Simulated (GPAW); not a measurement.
## CoSi2: what the settings do to the optical spectrum

Settings are changed, step by step, from a base run on CoSi2. The cell comes from an older database entry, whose edges can differ from later determinations, mostly by under a per cent.

Method: DFT, RPBE, plane-wave PAW (GPAW data sets), scalar-relativistic, RPA, optical limit, in GPAW 26.7.0.

Report form: the programs' logs are mostly left out.

The database entry behind the starting cell differs from later determinations by our own check (0.1 to 0.3 % short, probably kX units), so it need not match the best structure at ambient conditions.

**1. Starting point**

Symmetry: Fm-3m, No. 225, cubic system. Conventional cell: a = 5.356 Å, b = 5.356 Å, c = 5.356 Å, α = 90.00°, β = 90.00°, γ = 90.00°. Co has 8 Si at 2.32 Å nearest. Nearest to Si lie 4 Co at 2.32 Å. Farther neighbours are not listed.

Coordinates:

```cif
data_structure
_symmetry_space_group_name_H-M 'P 1'
_symmetry_Int_Tables_number 1
_cell_length_a 3.7873
_cell_length_b 3.7873
_cell_length_c 3.7873
_cell_angle_alpha 60.000
_cell_angle_beta 60.000
_cell_angle_gamma 60.000
_cell_volume 38.41
loop_
_atom_site_label
_atom_site_type_symbol
_atom_site_fract_x
_atom_site_fract_y
_atom_site_fract_z
_atom_site_occupancy
Co1 Co 0.00000 0.00000 0.00000 1
Si2 Si 0.75000 0.75000 0.75000 1
Si3 Si 0.25000 0.25000 0.25000 1
```

**2. Ground state**

The self-consistent density comes first; it also tells whether there is a gap, which decides the occupations and the need for a Drude term.

This step: DFT, RPBE, plane-wave PAW (GPAW data sets), scalar-relativistic, ground state (GPAW 26.7.0).

gs.py reads:

```python
from ase import Atoms
from ase.dft.bandgap import bandgap
from gpaw import GPAW, PW, FermiDirac

atoms = Atoms(['Co', 'Si', 'Si'],
              cell=[[0.000000000000, 2.678000000000, 2.678000000000],
                    [2.678000000000, 0.000000000000, 2.678000000000],
                    [2.678000000000, 2.678000000000, 0.000000000000]],
              scaled_positions=[[0.000000000000, 0.000000000000, 0.000000000000],
                                [0.750000000000, 0.750000000000, 0.750000000000],
                                [0.250000000000, 0.250000000000, 0.250000000000]],
              pbc=[True, True, True])
atoms.set_initial_magnetic_moments([2.0, 0.0, 0.0])
atoms.calc = GPAW(mode=PW(500), xc='RPBE', kpts={'size': (7, 7, 7), 'gamma': True},
                  occupations=FermiDirac(0.05), maxiter=150, txt='gs.txt')
print('energy (eV)', atoms.get_potential_energy())
print('Fermi level (eV)', atoms.calc.get_fermi_level())
print('valence electrons', atoms.calc.get_number_of_electrons())
print('gap (eV)', bandgap(atoms.calc, output=None)[0])
print('direct gap (eV)', bandgap(atoms.calc, direct=True, output=None)[0])
print('moments', atoms.get_magnetic_moments().round(3).tolist())
atoms.calc.write('gs.gpw')
```

Launch:

```sh
$ OMP_NUM_THREADS=1 python gs.py
```

Run time: 11 s. Hardware: 1 thread of Arm Neoverse V2, shared host; peak memory 0.15 GiB.

Read-outs, printed or worked out from the files:

- energy: -19.11 eV
- Fermi energy: 9.779 eV
- electrons: 17

There are states at the Fermi level within the smearing, so the occupations stay smeared and the carriers get a Drude term.

**3. Bands for the response**

The response needs many more empty bands than the density does.

This step: DFT, RPBE, plane-wave PAW (GPAW data sets), scalar-relativistic, bands at fixed density (GPAW 26.7.0).

nscf.py reads:

```python
from ase.dft.bandgap import bandgap
from gpaw import GPAW, FermiDirac

calc = GPAW('gs.gpw').fixed_density(kpts={'size': (16, 16, 16), 'gamma': True}, nbands=36, convergence={'bands': 30},
                                    occupations=FermiDirac(0.05), txt='nscf.txt')
print('gap (eV)', bandgap(calc, output=None)[0])
print('direct gap (eV)', bandgap(calc, direct=True, output=None)[0])
print('top band over the Fermi level (eV)', min(calc.get_eigenvalues(kpt=k)[29] for k in range(len(calc.get_ibz_k_points()))) - calc.get_fermi_level())
calc.write('full.gpw', mode='all')
```

Launch:

```sh
$ OMP_NUM_THREADS=1 python nscf.py
```

Run time: 7.4 min. Hardware: 1 thread; peak memory 0.35 GiB.

**4. Dielectric function, RPA**

Transitions between filled and empty bands, summed over the zone, give the optical response, so mesh, band count and broadening shape it.

The induced potential is part of this response.

This step: DFT, RPBE, plane-wave PAW (GPAW data sets), scalar-relativistic, RPA, optical limit (GPAW 26.7.0).

df.py reads:

```python
from gpaw.response.df import DielectricFunction

df = DielectricFunction('full.gpw', frequencies={'type': 'nonlinear', 'domega0': 0.03, 'omega2': 8},
                        ecut=30,
                        eta=0.05,
                        nbands=30,
                        rate=0.03,
                        txt='df.txt')
for direction in ['x']:
    df.get_dielectric_function(xc='RPA', direction=direction, filename=f'df_{direction}.csv')
```

Launch:

```sh
$ OMP_NUM_THREADS=1 python df.py
```

It took 22 s on 1 thread; peak memory 0.25 GiB.

Numbers from this step:

```
centre of weight of the strongest loss peak in the window : 20.30 eV
```

The Im ε, E ∥ x has structure finer than the step of the table below, so its rows give means over 1 eV, whole bins alone (the curve runs from 0.305 to 26.3 eV). Peaks (eV: height): 2.1: 8.42, 3.0: 15.7, 4.2: 13.4, 5.4: 21.2, 6.0: 19.7.

Sum at mesh points, not converged in k. Table of Im ε, E ∥ x by photon energy; means over each step:

```
photon energy (eV)  Im ε, E ∥ x
                 1         14.7
                 2         5.96
                 3         12.6
                 4         10.3
                 5         13.1
                 6         16.1
                 7         7.94
                 8         5.05
                 9         3.15
                10         2.12
                11         1.68
                12         1.15
                13        0.829
                14        0.618
                15        0.514
                16        0.437
                17        0.363
                18        0.271
                19        0.277
                20        0.244
                21        0.211
                22        0.201
                23        0.172
                24        0.154
                25        0.141
```

**5. Tetrahedron sum**

Another way to do the sum over the zone.

df.py: that of step 4 with these lines changed.

```diff
@@ -6,2 +6,3 @@
                         nbands=30,
+                        integrationmode='tetrahedron integration',
                         rate=0.03,
```

Launch:

```sh
$ OMP_NUM_THREADS=1 python df.py
```

The job ended after 28 s (1 thread; peak memory 0.26 GiB).

This step gave:

```
centre of weight of the strongest loss peak in the window : 20.47 eV
```

The tetrahedron sum gives smoother curves; where it departs from the point sum, at least one of the two isn't converged on this mesh.

The Im ε has structure finer than the step of the table below, so its rows give means over 0.5 eV, whole bins alone (the curve runs from 0.305 to 26.3 eV). Peaks (eV: height): base run 2.13: 8.42, 2.98: 15.7, 4.16: 13.4, 5.37: 21.2, 6.02: 19.7; tetrahedron sum 2.98: 15.7, 5.42: 22.2, 6.02: 17.9.

The runs together. The Im ε by photon energy; means over each step:

```
photon energy (eV)  base run  tetrahedron sum
               1.0      9.54             13.3
               1.5      4.13             4.71
               2.0      6.17             5.64
               2.5      10.1             9.83
               3.0      13.8             14.2
               3.5      9.52             9.31
               4.0      10.8             10.3
               4.5      9.99             10.5
               5.0      11.5             11.0
               5.5      18.7             18.7
               6.0      16.8             16.6
               6.5      11.1             11.5
               7.0      7.82             8.14
               7.5      6.62             6.50
               8.0      5.12             5.29
               8.5      4.01             4.11
               9.0      3.10             3.19
               9.5      2.45             2.53
              10.0      2.12             2.13
              10.5      1.83             1.83
              11.0      1.62             1.69
              11.5      1.52             1.48
              12.0      1.13             1.18
              12.5     0.958            0.968
              13.0     0.786            0.771
              13.5     0.729            0.715
              14.0     0.614            0.634
              14.5     0.578            0.573
              15.0     0.512            0.524
              15.5     0.476            0.469
              16.0     0.435            0.443
              16.5     0.399            0.412
              17.0     0.367            0.351
              17.5     0.297            0.295
              18.0     0.268            0.278
              18.5     0.271            0.273
              19.0     0.276            0.272
              19.5     0.271            0.261
              20.0     0.245            0.245
              20.5     0.212            0.212
              21.0     0.217            0.224
              21.5     0.213            0.211
              22.0     0.199            0.204
              22.5     0.190            0.190
              23.0     0.165            0.164
              23.5     0.169            0.165
              24.0     0.153            0.153
              24.5     0.144            0.146
              25.0     0.139            0.139
              25.5     0.134            0.132
              26.0     0.121            0.127
```

The centre of weight of the strongest loss peak goes from 20.3 to 20.5 eV, at about the same cost with the bands' step included (this step alone took 28 s, against 22 s).

**6. Local-field cutoff, 20 eV**

Local fields come from the short-wavelength part of the response; the cutoff sets how many plane waves describe it.

df.py reads:

```python
from gpaw.response.df import DielectricFunction

df = DielectricFunction('full.gpw', frequencies={'type': 'nonlinear', 'domega0': 0.03, 'omega2': 8},
                        ecut=20,
                        eta=0.05,
                        nbands=30,
                        rate=0.03,
                        txt='df.txt')
for direction in ['x']:
    df.get_dielectric_function(xc='RPA', direction=direction, filename=f'df_{direction}.csv')
```

Launch:

```sh
$ OMP_NUM_THREADS=1 python df.py
```

Run time: 22 s. Hardware: 1 thread; peak memory 0.25 GiB.

Numbers from this step:

```
centre of weight of the strongest loss peak in the window : 20.14 eV
```

The local-field cutoff is low, so local fields may not be converged.

The Im ε has structure finer than the step of the table below, so its rows give means over 0.5 eV, whole bins alone (the curve runs from 0.305 to 26.3 eV). Peaks (eV: height): base run 2.13: 8.42, 2.98: 15.7, 4.16: 13.4, 5.37: 21.2, 6.02: 19.7; local-field cutoff, 20 eV 2.98: 15.7, 4.16: 13.4, 5.37: 21.6, 6.02: 19.4.

The runs together. The Im ε by photon energy; means over each step:

```
photon energy (eV)  base run  local-field cutoff, 20 eV
               1.0      9.54                       9.55
               1.5      4.13                       4.14
               2.0      6.17                       6.19
               2.5      10.1                       10.1
               3.0      13.8                       13.8
               3.5      9.52                       9.50
               4.0      10.8                       10.8
               4.5      9.99                       9.97
               5.0      11.5                       11.6
               5.5      18.7                       18.8
               6.0      16.8                       16.4
               6.5      11.1                       10.7
               7.0      7.82                       7.99
               7.5      6.62                       6.74
               8.0      5.12                       5.19
               8.5      4.01                       4.07
               9.0      3.10                       3.13
               9.5      2.45                       2.48
              10.0      2.12                       2.15
              10.5      1.83                       1.84
              11.0      1.62                       1.63
              11.5      1.52                       1.52
              12.0      1.13                       1.14
              12.5     0.958                      0.964
              13.0     0.786                      0.798
              13.5     0.729                      0.723
              14.0     0.614                      0.604
              14.5     0.578                      0.572
              15.0     0.512                      0.496
              15.5     0.476                      0.459
              16.0     0.435                      0.423
              16.5     0.399                      0.390
              17.0     0.367                      0.361
              17.5     0.297                      0.294
              18.0     0.268                      0.260
              18.5     0.271                      0.268
              19.0     0.276                      0.265
              19.5     0.271                      0.251
              20.0     0.245                      0.218
              20.5     0.212                      0.205
              21.0     0.217                      0.219
              21.5     0.213                      0.219
              22.0     0.199                      0.205
              22.5     0.190                      0.196
              23.0     0.165                      0.169
              23.5     0.169                      0.172
              24.0     0.153                      0.157
              24.5     0.144                      0.148
              25.0     0.139                      0.141
              25.5     0.134                      0.137
              26.0     0.121                      0.123
```

The centre of weight of the strongest loss peak goes from 20.3 to 20.1 eV, at about the same cost with the bands' step included (this step alone took 22 s, against 22 s).

**7. Cost and result**

Times include the step that made the bands; memory is that of the last step alone.

Times are for 1 thread of Arm Neoverse V2, shared host. The runs compared:

```
no.                        run  centre of weight of the strongest loss peak in the window (eV)     time  memory (GiB)
  1   dielectric function, RPA                                                           20.30  7.8 min          0.25
  2            tetrahedron sum                                                           20.47  7.9 min          0.26
  3  local-field cutoff, 20 eV                                                           20.14  7.7 min          0.25
```

**8. What came out**

| Item | Value |
| --- | --- |
| centre of weight of the strongest loss peak in the window, first axis | 20.3 eV |

**Reading.** The centre of weight of the loss peak changes by under 1 % in “tetrahedron sum” and “local-field cutoff, 20 eV”. The carriers' damping of 0.03 eV is typed, not computed; it shapes the response at the lowest energies. The magnetic state comes from one start and need not be the lowest. The curves end at 26 eV, about where the summed bands run out. In this version of GPAW the matrix elements of the optical limit are incomplete, which can lower ε − 1 by up to a tenth where first-row anions or d states rule, and shift it by more in d metals. GPAW's carrier term has the form −ωp²/(ω + i·rate)², which damps like twice the rate and fails at low energy, so the curves leave the lowest energies out. In the base run the sum runs over mesh points 0.13 Å⁻¹ apart with no interpolation, so peaks are partly noise of the mesh, and the Drude plasma energy, a sum over the Fermi surface, isn't converged.

[Machine, clock and banner lines and Python warnings are left out of the logs.]

[Logs are printed without paths, hosts, clocks, repeated set-up lines and the standing remarks that a program may print on its own settings, such as how far it seeks lower states.]

[Hosts, paths, dates, database ids (printed as entryN), source tags and the programs' standing remarks are cut or masked in the printed files.]
